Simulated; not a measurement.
# Br_i (4-fold void) (−1) in a 72-atom cell of BaBr2 (Pnma)

Wanted: the geometry of Br_i (4-fold void) at charge −1 in BaBr2 (Pnma), and the states that it brings. We take a cell of 72 host atoms with 1 Br put in.

Calculated with an electronic-structure code; plane-wave PAW DFT, PBEsol; relaxation and single points of a defect supercell at fixed charge in a uniform background.

**1. Starting point**

The cell holds 73 atoms: 24 Ba and 49 Br. Its edges and angles: a = 16.302 Å, b = 14.718 Å, c = 9.828 Å, α = 90.0°, β = 90.0°, γ = 90.0°. It derives from BaBr2 (space group Pnma). Nearest the centre at fractional (0.029, 0.250, 0.128): Br73 at 0.00 Å, Ba38 at 2.49 Å, Br17 at 2.50 Å, Br5 at 2.50 Å, Br9 at 2.50 Å, Ba4 at 2.96 Å, Br42 at 3.01 Å, Br47 at 3.38 Å. The cell carries charge −1.

Known beforehand: the electronic dielectric constant, (3.83, 3.85, 3.88), and the static one, (11.30, 10.17, 11.19), from a response run on this crystal (DFPT, PBEsol) at that run's own cell.

The cell's shortest repeat is 9.8 Å.

**2. Relaxation, PBEsol**

Random displacements of about 0.05 Å break the site symmetry at the start, so that the relaxation can reach a distorted minimum if there is one. Forces are taken at one point at (¼, ¼, ¼). The cell holds 1 electron more than the neutral one, with a uniform background that keeps it neutral on the whole.

Contents of qm1.relax/input.yaml:

```yaml
crystal:
  lattice:
    - [16.3017604, 0.0, 0.0]
    - [0.0, 14.71759611, 0.0]
    - [0.0, 0.0, 9.8277446]
  atoms:
    - { symbol: Ba, position: [0.12374209, 0.08333333, 0.88239027] }
    - { symbol: Ba, position: [0.37625791, 0.25, 0.11760973] }
    - { symbol: Ba, position: [0.37374209, 0.08333333, 0.61760973] }
    - { symbol: Ba, position: [0.12625791, 0.25, 0.38239027] }
    - { symbol: Br, position: [0.01393874, 0.08333333, 0.16917777] }
    - { symbol: Br, position: [0.48606126, 0.25, 0.83082223] }
    - { symbol: Br, position: [0.26393874, 0.08333333, 0.33082223] }
    - { symbol: Br, position: [0.23606126, 0.25, 0.66917777] }
    - { symbol: Br, position: [0.17851217, 0.25, 0.07022943] }
    - { symbol: Br, position: [0.32148783, 0.08333333, 0.92977057] }
    - { symbol: Br, position: [0.42851217, 0.25, 0.42977057] }
    - { symbol: Br, position: [0.07148783, 0.08333333, 0.57022943] }
    - { symbol: Ba, position: [0.12374209, 0.41666667, 0.88239027] }
    - { symbol: Ba, position: [0.37625791, 0.58333333, 0.11760973] }
    - { symbol: Ba, position: [0.37374209, 0.41666667, 0.61760973] }
    - { symbol: Ba, position: [0.12625791, 0.58333333, 0.38239027] }
    - { symbol: Br, position: [0.01393874, 0.41666667, 0.16917777] }
    - { symbol: Br, position: [0.48606126, 0.58333333, 0.83082223] }
    - { symbol: Br, position: [0.26393874, 0.41666667, 0.33082223] }
    - { symbol: Br, position: [0.23606126, 0.58333333, 0.66917777] }
    - { symbol: Br, position: [0.17851217, 0.58333333, 0.07022943] }
    - { symbol: Br, position: [0.32148783, 0.41666667, 0.92977057] }
    - { symbol: Br, position: [0.42851217, 0.58333333, 0.42977057] }
    - { symbol: Br, position: [0.07148783, 0.41666667, 0.57022943] }
    - { symbol: Ba, position: [0.12374209, 0.75, 0.88239027] }
    - { symbol: Ba, position: [0.37625791, 0.91666667, 0.11760973] }
    - { symbol: Ba, position: [0.37374209, 0.75, 0.61760973] }
    - { symbol: Ba, position: [0.12625791, 0.91666667, 0.38239027] }
    - { symbol: Br, position: [0.01393874, 0.75, 0.16917777] }
    - { symbol: Br, position: [0.48606126, 0.91666667, 0.83082223] }
    - { symbol: Br, position: [0.26393874, 0.75, 0.33082223] }
    - { symbol: Br, position: [0.23606126, 0.91666667, 0.66917777] }
    - { symbol: Br, position: [0.17851217, 0.91666667, 0.07022943] }
    - { symbol: Br, position: [0.32148783, 0.75, 0.92977057] }
    - { symbol: Br, position: [0.42851217, 0.91666667, 0.42977057] }
    - { symbol: Br, position: [0.07148783, 0.75, 0.57022943] }
    - { symbol: Ba, position: [0.62374209, 0.08333333, 0.88239027] }
    - { symbol: Ba, position: [0.87625791, 0.25, 0.11760973] }
    - { symbol: Ba, position: [0.87374209, 0.08333333, 0.61760973] }
    - { symbol: Ba, position: [0.62625791, 0.25, 0.38239027] }
    - { symbol: Br, position: [0.51393874, 0.08333333, 0.16917777] }
    - { symbol: Br, position: [0.98606126, 0.25, 0.83082223] }
    - { symbol: Br, position: [0.76393874, 0.08333333, 0.33082223] }
    - { symbol: Br, position: [0.73606126, 0.25, 0.66917777] }
    - { symbol: Br, position: [0.67851217, 0.25, 0.07022943] }
    - { symbol: Br, position: [0.82148783, 0.08333333, 0.92977057] }
    - { symbol: Br, position: [0.92851217, 0.25, 0.42977057] }
    - { symbol: Br, position: [0.57148783, 0.08333333, 0.57022943] }
    - { symbol: Ba, position: [0.62374209, 0.41666667, 0.88239027] }
    - { symbol: Ba, position: [0.87625791, 0.58333333, 0.11760973] }
    - { symbol: Ba, position: [0.87374209, 0.41666667, 0.61760973] }
    - { symbol: Ba, position: [0.62625791, 0.58333333, 0.38239027] }
    - { symbol: Br, position: [0.51393874, 0.41666667, 0.16917777] }
    - { symbol: Br, position: [0.98606126, 0.58333333, 0.83082223] }
    - { symbol: Br, position: [0.76393874, 0.41666667, 0.33082223] }
    - { symbol: Br, position: [0.73606126, 0.58333333, 0.66917777] }
    - { symbol: Br, position: [0.67851217, 0.58333333, 0.07022943] }
    - { symbol: Br, position: [0.82148783, 0.41666667, 0.92977057] }
    - { symbol: Br, position: [0.92851217, 0.58333333, 0.42977057] }
    - { symbol: Br, position: [0.57148783, 0.41666667, 0.57022943] }
    - { symbol: Ba, position: [0.62374209, 0.75, 0.88239027] }
    - { symbol: Ba, position: [0.87625791, 0.91666667, 0.11760973] }
    - { symbol: Ba, position: [0.87374209, 0.75, 0.61760973] }
    - { symbol: Ba, position: [0.62625791, 0.91666667, 0.38239027] }
    - { symbol: Br, position: [0.51393874, 0.75, 0.16917777] }
    - { symbol: Br, position: [0.98606126, 0.91666667, 0.83082223] }
    - { symbol: Br, position: [0.76393874, 0.75, 0.33082223] }
    - { symbol: Br, position: [0.73606126, 0.91666667, 0.66917777] }
    - { symbol: Br, position: [0.67851217, 0.91666667, 0.07022943] }
    - { symbol: Br, position: [0.82148783, 0.75, 0.92977057] }
    - { symbol: Br, position: [0.92851217, 0.91666667, 0.42977057] }
    - { symbol: Br, position: [0.57148783, 0.75, 0.57022943] }
    - { symbol: Br, position: [0.029095, 0.25, 0.128461] }
  host:
    repeats: [2, 3, 1]
    atoms:
      - { symbol: Ba, position: [0.24748418, 0.25, 0.88239027] }
      - { symbol: Ba, position: [0.75251582, 0.75, 0.11760973] }
      # ... 10 more atoms of the perfect host
total_charge: -1
basis:
  ecutwfc: 420
  xc_grid: 2
hamiltonian:
  xc: pbesol
  pseudopotentials: { kind: paw, paw: { folder: soft_1 }, xc_functional: pbe }
kpoints:
  mp_grid: { grid: [1, 1, 1], shift: [0.25, 0.25, 0.25] }
scf:
  occupations: { method: fixed }
  max_iter: 100
output:
  forces: true
  charged_corrections:
    epsilon: [3.83, 3.85, 3.88]
    static_epsilon: [11.3, 10.17, 11.19]
    defect_position: [0.029095, 0.25, 0.128461]
relax:
  f_tol: 0.02
  max_steps: 80
  random_displacement: { amplitude: 0.05, seed: 4083 }
checkpoint:
  write: "../qm1.relax.run"
  compress: false
  write_wavefunctions: true
  write_every: 100000
```

Run with:

```bash
> dft run input.yaml --threads 4 --pin off --max-ram 15073MiB --backend cpu --events-out ev --progress --plain --runs-dir out
```

Numbers of over 12 decimals in the logs are rounded to 6 here.

Output:

```text
[... repeated set-up lines and file paths are left out, and long positions are rounded to six places ...]
Engine: dft, aarch64-unknown-linux-gnu
Pseudopotentials: kind: paw
Pseudopotential: Ba, paw, valence charge 10, recommended cutoff 420 eV (normal), soft_1/Ba.paw
Pseudopotential: Br, paw, valence charge 7, recommended cutoff 420 eV (normal), soft_1/Br.paw
Functional definition: PBEsol
  exchange = pbesol_x
  correlation = pbesol_c
Crystal: 73 atoms, lattice volume = 2357.899 Å³
Basis set: ecut = 420 eV, 46151 PW (Γ), exchange–correlation on 240×200×144 points (8 copies of the dense FFT grid, shifted against one another)
Bands: 365, of which v1, the nominal top of the filled ones, is band 292 counted from 1 (291 counted from 0)
Symmetry: 1 space group operations
k-points: 1
Non-local potential: Ba, projectors of the file, l = 0: 3, l = 1: 2, l = 2: 2, l = 3: 2
Non-local potential: Br, projectors of the file, l = 0: 2, l = 1: 2, l = 2: 2
PAW form: soft (Blöchl's): semilocal exchange-correlation on the pseudo side does not see the compensation charge
PAW frozen core: Ba, regenerated for the run's functional, and the local potential with it (the file was generated under x = pbe(κ = 0.804, μ = 0.219515), c = pbe(β = 0.066725))
PAW frozen core: Br, regenerated for the run's functional, and the local potential with it (the file was generated under x = pbe(κ = 0.804, μ = 0.219515), c = pbe(β = 0.066725))
PAW one-centre angular grid: Ba, 194 points (default); XC on 64 Gauss nodes
PAW one-centre angular grid: Br, 110 points (default); XC on 64 Gauss nodes
Initial density: superposition of atomic densities (chi_scale 0.1, normalization cell, long waves kept (reshape's long-wave potential 0.24 eV rms))
Initial wavefunctions: pseudopotential atomic-orbital guess
Functional: x = pbesol(κ = 0.804, μ = 0.123457), c = pbesol(β = 0.046)
SCF iter   1: F=—  HF=-274974.473422 eV  |F-HF|=—  |Δ(HF+E_count)|=         —  Δρ=3.74e-2  dr2=1.01e2  ethr=3.10e-3  ⟨swp⟩=7.0  Hψ=1227  notcnv=0  defer=70
preconditioner: auto → Resta (q_TF=auto, 2.162 Å⁻¹)  ε∞=3.5  [insulator: Δε(μ)=0.092 eV  Ē_g=11.076 eV  n_scr=410 (ndim 8)  ℏωp=17.7 eV  f_vac=0.000  ε∞_Penn≈3.5]
SCF iter   2: F=—  HF=-274947.981126 eV  |F-HF|=—  |Δ(HF+E_count)|=    2.65e1  Δρ=1.41e-2  dr2=1.41e1  ethr=3.10e-3  ⟨swp⟩=4.0  Hψ=673  notcnv=0  defer=70
SCF iter   3: F=—  HF=-274943.202490 eV  |F-HF|=—  |Δ(HF+E_count)|=    4.78e0  Δρ=6.16e-3  dr2=2.16e0  ethr=2.41e-3  ⟨swp⟩=4.0  Hψ=672  notcnv=0  defer=70
SCF iter   4: F=—  HF=-274942.493915 eV  |F-HF|=—  |Δ(HF+E_count)|=   7.09e-1  Δρ=2.06e-3  dr2=1.80e-1  ethr=3.71e-4  ⟨swp⟩=3.0  Hψ=825  notcnv=0  defer=71
SCF iter   5: F=—  HF=-274942.509690 eV  |F-HF|=—  |Δ(HF+E_count)|=   1.58e-2  Δρ=4.51e-4  dr2=6.51e-3  ethr=3.08e-5  ⟨swp⟩=2.0  Hψ=518  notcnv=0  defer=71
SCF iter   6: F=—  HF=-274942.515090 eV  |F-HF|=—  |Δ(HF+E_count)|=   5.40e-3  Δρ=1.04e-4  dr2=5.17e-4  ethr=1.11e-6  ⟨swp⟩=2.0  Hψ=615  notcnv=0  defer=71
SCF iter   7: F=—  HF=-274942.515494 eV  |F-HF|=—  |Δ(HF+E_count)|=   4.04e-4  Δρ=2.87e-5  dr2=4.52e-5  ethr=8.85e-8  ⟨swp⟩=3.0  Hψ=566  notcnv=0  defer=71
SCF iter   8: F=-274942.515519 eV  HF=-274942.515518 eV  |F-HF|=4.96e-7  |Δ(HF+E_count)|=   2.40e-5  Δρ=7.44e-6  dr2=2.43e-6  ethr=1.71e-9  ⟨swp⟩=5.0  Hψ=1223  notcnv=0
SCF 1 converged in 8 iterations: F = -274942.515519 eV  dr2 = 2.43e-6
  greatest PAW one-centre occupation: 0.955 electrons in one spin orbital (limit 2), on the Ba atom at site 37 (counted from 0), in its partial waves of l = 0
relax step   1: F+E_penalty+E_count = -274942.51551877 eV  Δ(F+E_penalty+E_count) = +0.000e0 eV  max|allowed force component| = 6.162e0 eV/Å  Δτ_max = 0.0000 Å  (8 SCF iters, dr2 threshold 1.00e-5 eV, accepted)
[... the SCF cycles and remarks between the steps are left out from here to the last step ...]
relax step   2: F+E_penalty+E_count = -274945.74615030 eV  Δ(F+E_penalty+E_count) = -3.231e0 eV  max|allowed force component| = 3.142e0 eV/Å  Δτ_max = 0.1950 Å  (4 SCF iters, dr2 threshold 1.00e-4 eV, accepted)
relax step   3: F+E_penalty+E_count = -274947.43012056 eV  Δ(F+E_penalty+E_count) = -1.684e0 eV  max|allowed force component| = 1.546e0 eV/Å  Δτ_max = 0.1937 Å  (4 SCF iters, dr2 threshold 1.00e-4 eV, accepted)
relax step   4: F+E_penalty+E_count = -274948.33416622 eV  Δ(F+E_penalty+E_count) = -9.040e-1 eV  max|allowed force component| = 4.270e-1 eV/Å  Δτ_max = 0.1951 Å  (5 SCF iters, dr2 threshold 1.00e-4 eV, accepted)
relax step   5: F+E_penalty+E_count = -274948.72099283 eV  Δ(F+E_penalty+E_count) = -3.868e-1 eV  max|allowed force component| = 3.038e-1 eV/Å  Δτ_max = 0.2000 Å  (5 SCF iters, dr2 threshold 1.39e-5 eV, accepted)
relax step   6: F+E_penalty+E_count = -274948.90852172 eV  Δ(F+E_penalty+E_count) = -1.875e-1 eV  max|allowed force component| = 8.867e-2 eV/Å  Δτ_max = 0.2000 Å  (5 SCF iters, dr2 threshold 7.03e-6 eV, accepted)
relax step   7: F+E_penalty+E_count = -274948.90399049 eV  Δ(F+E_penalty+E_count) = +4.531e-3 eV  max|allowed force component| = 2.438e-1 eV/Å  Δτ_max = 0.1803 Å  (6 SCF iters, dr2 threshold 6.70e-7 eV, rejected (line search))
relax step   8: F+E_penalty+E_count = -274948.92844049 eV  Δ(F+E_penalty+E_count) = -1.992e-2 eV  max|allowed force component| = 1.637e-2 eV/Å  Δτ_max = 0.0843 Å  (6 SCF iters, accepted)
SCF iter   1: F=—  HF=-274948.933553 eV  |F-HF|=—  |Δ(HF+E_count)|=         —  Δρ=4.41e-4  dr2=1.05e-2  ethr=3.21e-5  ⟨swp⟩=6.0  Hψ=875  notcnv=0  defer=71
SCF iter   2: F=—  HF=-274948.930818 eV  |F-HF|=—  |Δ(HF+E_count)|=   2.74e-3  Δρ=2.03e-4  dr2=1.85e-3  ethr=1.80e-6  ⟨swp⟩=3.0  Hψ=556  notcnv=0  defer=71
SCF iter   3: F=—  HF=-274948.930304 eV  |F-HF|=—  |Δ(HF+E_count)|=   5.13e-4  Δρ=4.31e-5  dr2=5.51e-5  ethr=3.18e-7  ⟨swp⟩=2.0  Hψ=558  notcnv=0  defer=68
SCF iter   4: F=—  HF=-274948.929491 eV  |F-HF|=—  |Δ(HF+E_count)|=   8.14e-4  Δρ=6.88e-6  dr2=1.29e-6  ethr=9.43e-9  ⟨swp⟩=2.0  Hψ=569  notcnv=0  defer=67
SCF iter   5: F=-274948.929491 eV  HF=-274948.929491 eV  |F-HF|=2.17e-8  |Δ(HF+E_count)|=   8.08e-7  Δρ=1.51e-6  dr2=9.82e-8  ethr=1.71e-11  ⟨swp⟩=4.0  Hψ=1221  notcnv=0
SCF 9 converged in 5 iterations: F = -274948.929491 eV  dr2 = 9.82e-8
relax step   9: F+E_penalty+E_count = -274948.92949138 eV  Δ(F+E_penalty+E_count) = -1.051e-3 eV  max|allowed force component| = 1.922e-2 eV/Å  Δτ_max = 0.0327 Å  (5 SCF iters, accepted)
NSCF: frozen V_eff on 1 k-points
the band table was solved once a step of the walk had ended and its energy, with any forces and stress, was formed, with the checks that follow a solve (1706 applications of the Hamiltonian). They found nothing against the state; [...]
SCF converged after 5 iterations
Free energy (F): -274948.929491 eV
Harris-Foulkes:  -274948.929491 eV  (|F-HF|=2.17e-8)
Internal energy: -274948.929491 eV  (E = F + TS)
E sigma→0 (E₀):  -274948.929491 eV
Fermi energy:    5.152903 eV
--- Per-component energies (eV) ---
  E_band       = -1769.911486
  E_kinetic    = 10331.163143
  E_local      = -15913.990609  (includes V_loc(G=0)·N_el)
  E_nonlocal   = 4811.347874
  E_hartree    = 4387.014473
  E_xc         = -14315.492324
  E_vxc        = -8481.181913  (∫ρ·V_xc dr)
  E_paw        = -233823.724813  (= ΣΔE_a)
  E_vpaw       = -1291.277808  (= ΣTr[D̂ρ^β])
  E_aug_tail   = -0.000120  (compensation charges beyond the density's cutoff)
  E_ewald      = -30433.402890
  E_core_change = 8.155775  (= ΣΔE_core)
  E_smearing   = -0.000000  (= −TS)
  E_closure    = 0.000000  (closes the sum)
  E_deformation_potential = -12.892832  (in the stress; not in F)
  Σ components = -274948.929491   (vs F -274948.929491, Δ=0.00e0)
--- Forces (eV/Å), atoms counted from 1 ---
  atom   1  Ba    -0.00494054     0.00134308    -0.00183167
  atom   2  Ba     0.01893704    -0.00110634     0.00603520
  [... 1 atom left out ...]
  atom   4  Ba    -0.00547639    -0.00048014     0.00221034
  atom   5  Br    -0.00138436     0.00348513    -0.00260218
  [... 3 atoms left out ...]
  atom   9  Br    -0.01922201     0.00073609     0.00370048
  [... 3 atoms left out ...]
  atom  13  Ba    -0.00506102    -0.00191906    -0.00081291
  [... 3 atoms left out ...]
  atom  17  Br    -0.00101363    -0.00307412    -0.00239715
  [... 20 atoms left out ...]
  atom  38  Ba     0.01475742    -0.00138677    -0.01558779
  [... 3 atoms left out ...]
  atom  42  Br     0.01169469     0.00047231     0.00331143
  [... 4 atoms left out ...]
  atom  47  Br     0.00570809     0.00018240     0.00789032
  [... 25 atoms left out ...]
  atom  73  Br    -0.00809144    -0.00030430     0.00560411
  max |Σ_I F_I| component: 7.70e-5 eV/Å
--- Charged-cell corrections in eV (Makov–Payne, q = -1.000 e, ε = [11.300, 10.170, 11.190]) ---
  F (periodic)     = -274948.929491  (uncorrected; the corrections below are reported, never added to it)
  E_corr1          = +0.129726  (monopole, q²α_M/2ε̄L, of the cell on which ε is isotropic)
  F Makov-Payne    = -274948.799765  (F + E_corr1; no measured alignment; for a localised charge, not one spread in a band: unchecked)
  no potential alignment in this run, which stands beside a crystal: run the host's input off dft write-host-input, and read the two finished runs by dft place-levels (neither reads a slab, a wire or a sheet, whose cell leaves a vacuum)
--- Band table (eV) ---
  k-point 0: bands = ["-21.3045", "-21.2781", "-21.2763", "-21.2738", [... 357 left out ...] "10.8517", "10.8710", "10.8937", "10.9135"]
--- Relaxed structure (9 steps of the walk, 8 accepted, 0 SCFs on fresh bases) ---
  F+E_penalty+E_count = -274948.92949138 eV   max|allowed force component| = 1.922e-2 eV/Å
  atoms:
    - { symbol: Ba, position: [0.117541, 0.093036, 0.906262] }
    - { symbol: Ba, position: [0.403942, 0.250052, 0.092490] }
    [... 1 atom left out ...]
    - { symbol: Ba, position: [0.126243, 0.250123, 0.376948] }
    - { symbol: Br, position: [0.020412, 0.043477, 0.193765] }
    [... 3 atoms left out ...]
    - { symbol: Br, position: [0.217248, 0.250082, 0.085845] }
    [... 3 atoms left out ...]
    - { symbol: Ba, position: [0.117610, 0.407224, 0.906207] }
    [... 3 atoms left out ...]
    - { symbol: Br, position: [0.020405, 0.456809, 0.193793] }
    [... 20 atoms left out ...]
    - { symbol: Ba, position: [0.842744, 0.250096, 0.138802] }
    [... 3 atoms left out ...]
    - { symbol: Br, position: [0.975016, 0.250059, 0.764446] }
    [... 4 atoms left out ...]
    - { symbol: Br, position: [0.929049, 0.250053, 0.418413] }
    [... 25 atoms left out ...]
    - { symbol: Br, position: [0.025406, 0.250181, 0.080305] }
```

Run time: 5.9 min. Hardware: 4 threads of Arm Neoverse V1, shared host; peak memory 4.4 GiB.

The steps of the relaxation:

| step | energy less that of the first step (eV) | largest force component (eV/Å) |
| --- | --- | --- |
| 1 | 0.0000 | 6.1624 |
| 2 | -3.2306 | 3.1422 |
| 3 | -4.9146 | 1.5464 |
| 4 | -5.8186 | 0.4270 |
| 5 | -6.2055 | 0.3038 |
| 6 | -6.3930 | 0.0887 |
| 7 | -6.3885 | 0.2438 |
| 8 | -6.4129 | 0.0164 |
| 9 | -6.4140 | 0.0192 |

Relaxation step 7 was tried and not accepted.

The atoms that moved most (Å, from the sites as typed, ahead of the random displacement, the mean shift of all atoms taken out):

| atom | dx | dy | dz | length |
| --- | --- | --- | --- | --- |
| Br42 | -0.179 | -0.001 | -0.655 | 0.679 |
| Br9 | 0.632 | 0.000 | 0.151 | 0.650 |
| Br17 | 0.106 | 0.589 | 0.239 | 0.645 |
| Br5 | 0.106 | -0.588 | 0.239 | 0.644 |
| Ba38 | -0.545 | 0.000 | 0.206 | 0.583 |
| Ba2 | 0.452 | -0.001 | -0.250 | 0.517 |
| Br73 | -0.059 | 0.001 | -0.476 | 0.480 |
| Br45 | -0.415 | 0.000 | -0.011 | 0.415 |

The largest force component ends at 0.0192 eV/Å, within the tolerance of 0.02 eV/Å. The energy fell by 6.41 eV, counted from the randomly displaced start.

Neighbours of Br73 at the end:

| atom | distance (Å) |
| --- | --- |
| Ba38 | 3.033 |
| Br9 | 3.128 |
| Br42 | 3.211 |
| Br17 | 3.240 |
| Br5 | 3.241 |
| Ba13 | 3.245 |
| Ba1 | 3.245 |
| Ba4 | 3.347 |

[end of part 1 of 2]

[Logs are printed without paths, hosts, clocks, repeated set-up lines and the standing remarks that a program may print on its own settings, such as how far it seeks lower states.]

[Hosts, paths, dates, database ids (printed as entryN), source tags and the programs' standing remarks are cut or masked in the printed files.]

[A defect's name tells the site on which it was built; relaxed atoms can leave that site.]

[For some hosts the program warned that the k-mesh of the response run may be too coarse for force constants and the static dielectric constant; such warnings are not shown here.]
